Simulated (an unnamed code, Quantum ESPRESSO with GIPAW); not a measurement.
# C_Q, η_Q and the second-order shift of 17O in P2O5

A plane-wave PAW calculation (PBEsol, the unnamed code) gives this electric field gradient, in 10²¹ V/m² and Cartesian axes, at one O site of P2O5 (atom 21; bridging P-O-P, 142°; site symmetry m):

```
     -0.2989        0.0000        9.1379
      0.0000       -9.5321        0.0000
      9.1379        0.0000        9.8310
```

17O has spin 5/2, Q = -0.02558 barn and |γ|/2π = 5.7742 MHz/T. The cell is the Pnma form of a database entry, atoms relaxed, static and at 0 K. 

**Task.** Find C_Q, η_Q and ν_Q, and the shift and width of the central transition under fast MAS at 9.4 T and 14.1 T.

1. The tensor is symmetric and traceless. Its eigenvalues, ordered by size, are V_xx = -5.6817, V_yy = -9.5321 and V_zz = 15.2138.

2. η_Q = (V_xx − V_yy)/V_zz = 0.253.

3. C_Q = eQV_zz/h. One unit of 10²¹ V/m² with one barn gives 24.18 MHz, so C_Q = 24.18 × −0.02558 × 15.2138 = -9.410 MHz. A spectrum shows its size, not its sign.

4. ν_Q = 3C_Q/[2I(2I−1)] = 1.412 MHz in size, and P_Q = |C_Q|√(1 + η²/3) = 9.510 MHz.

5. The resonances lie at ν0 = 54.28 and 81.42 MHz, so ν_Q/ν0 is 0.026 at most and second order holds. The centre of gravity moves by δ_Q = −(3/40)(P_Q/ν0)² F × 10⁶ ppm, with F = [I(I+1) − 3/4]/[I²(2I−1)²] = 0.08: -184 ppm at 9.4 T and -81.9 ppm at 14.1 T.

6. Summing the second-order term over orientations gives a full width of 420 ppm (23 kHz) and 187 ppm (15 kHz). In ppm both fall as 1/B²: (9.4/14.1)² = 0.444. The spinning rate must pass the static width for this shape to show cleanly.

Run time: 7.2 s on 4 threads of Arm Neoverse V2, shared host (unnamed code, SCF and fields at the nuclei, PBEsol, P2O5, 28 atoms, k-mesh 2×4×3, cutoff 420 eV).

[Banner, clock, file and message-heading lines were taken out of the pw.x and gipaw.x logs.]

[Logs are printed without paths, hosts, clocks, repeated set-up lines and the standing remarks that a program may print on its own settings, such as how far it seeks lower states.]

[Hosts, paths, dates, database ids (printed as entryN), source tags and the programs' standing remarks are cut or masked in the printed files.]

[This study's Quantum ESPRESSO runs used a patched development version (8.0dev).]
